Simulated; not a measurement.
# MgH2O2 (model structure): convergence and level of theory in optics

Aim: to see which settings the spectrum of MgH2O2 (model structure) depends on, and what each costs. The cell was made here by substitution or stacking, whether or not such a phase is known.

Main program and level: unnamed code; DFT, PBE, plane-wave PAW, default files, scalar-relativistic, independent-particle optical response without local fields.

Most raw output is cut from this account.

### 1. The starting structure

The cell holds 5 atoms: 1 Mg, 2 O and 2 H. Its edges and angles: a = 3.540 Å, b = 3.540 Å, c = 29.080 Å, α = 90.0°, β = 90.0°, γ = 60.0°. All Ca replaced by Mg in a single layer of CaH2O2. Vacuum lies along c. The height across the vacuum is the one that the program set for its solve, not the one typed.

### 2. Relaxation

Spectra hang on bond lengths, so the cell is first brought to its minimum.

This step: DFT, PBE, plane-wave PAW, default files, scalar-relativistic, relaxation.

input.yaml

```yaml
crystal:
  lattice:
    - [3.53973653, 0.0, 0.0]
    - [1.76986826, 3.06550176, 0.0]
    - [0.0, 0.0, 18.88545421]
  atoms:
    - { symbol: Mg, position: [0.66666667, 0.66666667, 0.52956802] }
    - { symbol: O, position: [0.0, 0.0, 0.47741766] }
    - { symbol: O, position: [0.33333333, 0.33333333, 0.56988978] }
    - { symbol: H, position: [0.0, 0.0, 0.43011022] }
    - { symbol: H, position: [0.33333333, 0.33333333, 0.52221932] }
  periodic: [true, true, false]
kpoints:
  mp_grid: { grid: [9, 9, 1] }
scf:
  occupations: { method: fermi_dirac, width: 0.05 }
hamiltonian:
  xc: pbe
  pseudopotentials: { kind: paw }
output:
  forces: true
  stress: true
relax:
  f_tol: 0.02
  max_steps: 50
  cell: {}
```

The run is started by

```
$ dft run input.yaml --threads 4 --pin off --max-ram 8192MiB --backend cpu --events-out ev --progress --plain --runs-dir out
```

Elapsed: 9.1 s, on 4 threads of AMD EPYC 7R43, shared host; peak memory 0.63 GiB; 32 s of CPU time.

With the open boundary the program solves in a cell lengthened to 29.1 Å along the normal; volumes below are of that cell.

Step by step:

```
step  energy less that of the first step (eV)  largest force component (eV/Å)  volume (Å³)
   1                                   0.0000                          4.8924       315.54
   2                                  -0.4775                          1.3693       306.31
   3                                  -0.5517                          0.4343       301.89
   4                                  -0.5626                          0.1564       298.55
   5                                  -0.5634                          0.0571       298.21
   6                                  -0.5639                          0.0067       297.77
  7*                                  -0.5553                          0.0051       297.77
   8                                  -0.5565                          0.0025       296.51
  9*                                  -0.5557                          0.0022       296.51
```

Relaxation steps marked * repeat the geometry before them on a plane-wave basis chosen anew for their cell, so energy and pressure can jump there.

Forces are held to the 6 operations that the run works with; a distortion that breaks them can't arise in this run.

```
cell as run  before  after  change
      a (Å)   3.540  3.431  -3.1 %
      b (Å)   3.540  3.431  -3.1 %
```

The atoms that moved most (Å, along periodic axes as changes of fractional coordinates times the final cell, across vacuum about the mean position):

```
atom     dx     dy      dz  length
 Mg1  0.000  0.000   0.195   0.195
  H4  0.000  0.000  -0.104   0.104
  H5  0.000  0.000  -0.075   0.075
  O2  0.000  0.000  -0.030   0.030
  O3  0.000  0.000   0.014   0.014
```

Final coordinates:

```xyz
5
Lattice="3.4313 0.0000 0.0000 1.7157 2.9716 0.0000 0.0000 0.0000 29.0796" Properties=species:S:1:pos:R:3
Mg    3.4313    1.9811   10.1960
O     0.0000    0.0000    8.9865
O     1.7157    0.9905   10.7766
H     0.0000    0.0000    8.0192
H     1.7157    0.9905    9.7869
```

The relaxation ends with a largest force component of 0.0022 eV/Å.

### 3. Spectrum

With the density converged, the vertical transitions are summed over the zone.

This step: DFT, PBE, plane-wave PAW, default files, scalar-relativistic, independent-particle optical response without local fields.

input.yaml

```yaml
crystal:
  lattice:
    - [3.4313005446, 2.8e-09, 0.0]
    - [1.7156502699, 2.9715934411, 0.0]
    - [0.0, 0.0, 29.0796009597]
  atoms:
    - { symbol: Mg, position: [0.6666666667, 0.6666666667, 0.3506230635] }
    - { symbol: O, position: [0.0, 0.0, 0.3090297373] }
    - { symbol: O, position: [0.3333333333, 0.3333333333, 0.370588944] }
    - { symbol: H, position: [0.0, 0.0, 0.2757680286] }
    - { symbol: H, position: [0.3333333333, 0.3333333333, 0.336556962] }
  periodic: [true, true, false]
kpoints:
  mp_grid: { grid: [9, 9, 1] }
scf:
  occupations: { method: fixed }
hamiltonian:
  xc: pbe
  pseudopotentials: { kind: paw }
output:
  optics:
    e_range: [0, 12]
    de: 0.05
    sigma: 0.05
    nscf_kmesh: { grid: [12, 12, 1] }
    bands: { spectra_wanted_up_to: 12 }
```

Run time: 15 s. Hardware: 4 threads; peak memory 1.1 GiB.

Numbers from this step:

* static polarisability along x: 0.6230 Å
* onset (0.5 % absorbance, or the direct gap if higher): 3.788 eV
* strongest absorbance peak: 11.04 eV
* peak absorbance: 10.06 %
* least direct gap on the mesh: 3.788 eV
* bands summed: 41
* spectra valid up to: 16.01 eV
* program's estimate of the k-sum error in Im epsilon: 0.08 %
* electrons in the f-sum: 6.512

The absorbance of the free sheet, E ∥ x or y has structure finer than the step of the table below, so its rows give means over 0.5 eV, whole bins alone (the curve runs from 0 to 12 eV). Peaks (eV: height): 10.65: 6.91, 11.05: 10.0, 11.25: 9.85, 11.85: 9.98.

Table of absorbance of the free sheet, E ∥ x or y by photon energy; means over each step:

```
photon energy (eV)  absorbance of the free sheet, E ∥ x or y (%)
               3.0                                             0
               3.5                                        0.0122
               4.0                                          1.20
               4.5                                         0.887
               5.0                                         0.686
               5.5                                          1.12
               6.0                                          1.52
               6.5                                          1.42
               7.0                                          1.68
               7.5                                          2.43
               8.0                                          2.32
               8.5                                          2.74
               9.0                                          3.00
               9.5                                          3.86
              10.0                                          3.93
              10.5                                          5.35
              11.0                                          7.86
              11.5                                          6.62
```

### 4. Cutoff, 300 eV

The geometry of step 3 again, with the cutoff changed.

A check of the basis size.

input.yaml: that of step 3 with these lines changed.

```diff
@@ -19,2 +19,4 @@
   pseudopotentials: { kind: paw }
+basis:
+  ecutwfc: 300
 output:
```

A lower cutoff is cheaper; the question is how far the property drifts.

The job ended after 11 s (4 threads; peak memory 0.98 GiB).

Numbers from this step:

| Property | Result |
| --- | --- |
| static polarisability along x | 0.6248 Å |
| onset (0.5 % absorbance, or the direct gap if higher) | 3.772 eV |
| strongest absorbance peak | 11.80 eV |
| peak absorbance | 9.958 % |
| least direct gap on the mesh | 3.772 eV |
| spectra valid up to | 15.89 eV |
| electrons in the f-sum | 6.459 |

The absorbance of the free sheet has structure finer than the step of the table below, so its rows give means over 0.5 eV, whole bins alone (the curve runs from 0 to 12 eV). Peaks (eV: height): base run 10.65: 6.91, 11.05: 10.0, 11.25: 9.85, 11.85: 9.98; cutoff, 300 eV 11.20: 9.65, 11.80: 9.96.

The runs together. Absorbance of the free sheet against photon energy; means over each step:

```
photon energy (eV)  base run (%)  cutoff, 300 eV (%)
               3.0             0                   0
               3.5        0.0122              0.0239
               4.0          1.20                1.23
               4.5         0.887               0.880
               5.0         0.686               0.771
               5.5          1.12                1.11
               6.0          1.52                1.50
               6.5          1.42                1.40
               7.0          1.68                1.74
               7.5          2.43                2.44
               8.0          2.32                2.27
               8.5          2.74                2.78
               9.0          3.00                3.04
               9.5          3.86                3.81
              10.0          3.93                3.92
              10.5          5.35                5.29
              11.0          7.86                7.86
              11.5          6.62                6.84
```

The static polarisability goes from 0.623 to 0.625 Å, the least direct gap goes from 3.79 to 3.77 eV and the onset goes from 3.79 to 3.77 eV, in 73 % of the base run's time.

### 5. Functional PBEsol

Another local or semilocal functional on the same cell shows how much of the result is the choice of functional.

This step: DFT, PBEsol, plane-wave PAW, default files, scalar-relativistic, independent-particle optical response without local fields.

input.yaml: that of step 4 with these lines changed.

```diff
@@ -17,6 +17,4 @@
 hamiltonian:
-  xc: pbe
+  xc: pbesol
   pseudopotentials: { kind: paw }
-basis:
-  ecutwfc: 300
 output:
```

Elapsed: 15 s, on 4 threads; peak memory 1.2 GiB; 57 s of CPU time.

Read-outs, printed or worked out from the files:

| Item | Value |
| --- | --- |
| static polarisability along x | 0.6375 Å |
| onset (0.5 % absorbance, or the direct gap if higher) | 3.822 eV |
| strongest absorbance peak | 10.99 eV |
| peak absorbance | 11.49 % |
| least direct gap on the mesh | 3.822 eV |
| bands summed | 40 |
| spectra valid up to | 15.76 eV |
| electrons in the f-sum | 6.526 |

The absorbance of the free sheet has structure finer than the step of the table below, so its rows give means over 0.5 eV, whole bins alone (the curve runs from 0 to 12 eV). Peaks (eV: height): base run 10.65: 6.91, 11.05: 10.0, 11.25: 9.85, 11.85: 9.98; functional PBEsol 10.70: 7.46, 11.00: 11.4, 11.20: 10.0, 11.80: 9.83.

The runs together. The absorbance of the free sheet by photon energy; means over each step:

```
photon energy (eV)  base run (%)  functional PBEsol (%)
               3.0             0                      0
               3.5        0.0122                0.00175
               4.0          1.20                   1.21
               4.5         0.887                  0.988
               5.0         0.686                  0.762
               5.5          1.12                   1.11
               6.0          1.52                   1.62
               6.5          1.42                   1.52
               7.0          1.68                   1.70
               7.5          2.43                   2.51
               8.0          2.32                   2.42
               8.5          2.74                   2.90
               9.0          3.00                   3.18
               9.5          3.86                   3.95
              10.0          3.93                   4.02
              10.5          5.35                   5.71
              11.0          7.86                   8.50
              11.5          6.62                   6.33
```

The static polarisability goes from 0.623 to 0.638 Å, the least direct gap goes from 3.79 to 3.82 eV and the onset goes from 3.79 to 3.82 eV, at about the same cost.

### 6. One more variant

In this try the input is made faulty on purpose, to show what that does.

This step: DFT, PBE, plane-wave PAW, default files, scalar-relativistic, independent-particle optical response without local fields.

input.yaml: that of step 5 with these lines changed.

```diff
@@ -16,4 +16,5 @@
   occupations: { method: fixed }
+  max_iter: 60
 hamiltonian:
-  xc: pbesol
+  xc: pbe
   pseudopotentials: { kind: paw }
@@ -22,3 +23,3 @@
     e_range: [0, 12]
-    de: 0.05
+    de: 1.0
     sigma: 0.05
```

Wall time 15 s (4 threads); peak memory 1.2 GiB.

The run finished. A setting was moved off its sound value on purpose, so it serves as a test and not as the result.

The fault put into the input: rows far coarser than the lines (output.optics.de = 1.0).

The cure is to go back to the base run's input.

### 7. Settings drawn wide

A setting or two is moved away from the usual value to see whether the spectrum cares.

input.yaml: that of step 6 with these lines changed.

```diff
@@ -16,6 +16,5 @@
   occupations: { method: fixed }
-  max_iter: 60
 hamiltonian:
   xc: pbe
-  pseudopotentials: { kind: paw }
+  pseudopotentials: { kind: paw, source: jth }
 output:
@@ -23,3 +22,3 @@
     e_range: [0, 12]
-    de: 1.0
+    de: 0.05
     sigma: 0.05
```

The job ended after 83 s (4 threads; peak memory 2.1 GiB; 5.2 min of CPU time).

Read-outs, printed or worked out from the files:

```
static polarisability along x                         : 0.6239 Å
onset (0.5 % absorbance, or the direct gap if higher) : 3.780 eV
strongest absorbance peak                             : 11.24 eV
peak absorbance                                       : 10.39 %
least direct gap on the mesh                          : 3.780 eV
spectra valid up to                                   : 15.83 eV
electrons in the f-sum                                : 6.467
```

The absorbance of the free sheet has structure finer than the step of the table below, so its rows give means over 0.25 eV, whole bins alone (the curve runs from 0 to 12 eV). Peaks (eV: height): base run 10.650: 6.91, 11.050: 10.0, 11.250: 9.85, 11.850: 9.98; settings drawn wide 10.650: 6.92, 11.050: 10.2, 11.250: 10.3, 11.750: 9.46.

The runs together. The absorbance of the free sheet by photon energy; means over each step:

```
photon energy (eV)  base run (%)  settings drawn wide (%)
              3.50             0                        0
              3.75         0.528                    0.575
              4.00          1.32                     1.32
              4.25          1.08                     1.07
              4.50         0.882                    0.877
              4.75         0.729                    0.725
              5.00         0.632                    0.629
              5.25         0.967                    0.918
              5.50          1.04                     1.12
              5.75          1.42                     1.36
              6.00          1.52                     1.54
              6.25          1.43                     1.45
              6.50          1.42                     1.44
              6.75          1.42                     1.44
              7.00          1.62                     1.61
              7.25          2.15                     2.13
              7.50          2.51                     2.47
              7.75          2.42                     2.42
              8.00          2.30                     2.32
              8.25          2.31                     2.33
              8.50          2.74                     2.73
              8.75          3.06                     3.04
              9.00          2.88                     2.90
              9.25          3.55                     3.50
              9.50          3.90                     3.94
              9.75          3.83                     3.86
             10.00          3.80                     3.88
             10.25          4.46                     4.28
             10.50          5.17                     5.22
             10.75          5.92                     6.00
             11.00          8.36                     8.42
             11.25          8.46                     8.68
             11.50          5.80                     5.71
             11.75          8.32                     7.94
```

The static polarisability hardly moves (0.6230 to 0.6239 Å), the least direct gap goes from 3.79 to 3.78 eV and the onset goes from 3.79 to 3.78 eV, at 5.5 times the base run's time.

[end of part 1 of 2]

[Logs are printed without paths, hosts, clocks, repeated set-up lines and the standing remarks that a program may print on its own settings, such as how far it seeks lower states.]

[Hosts, paths, dates, database ids (printed as entryN), source tags and the programs' standing remarks are cut or masked in the printed files.]
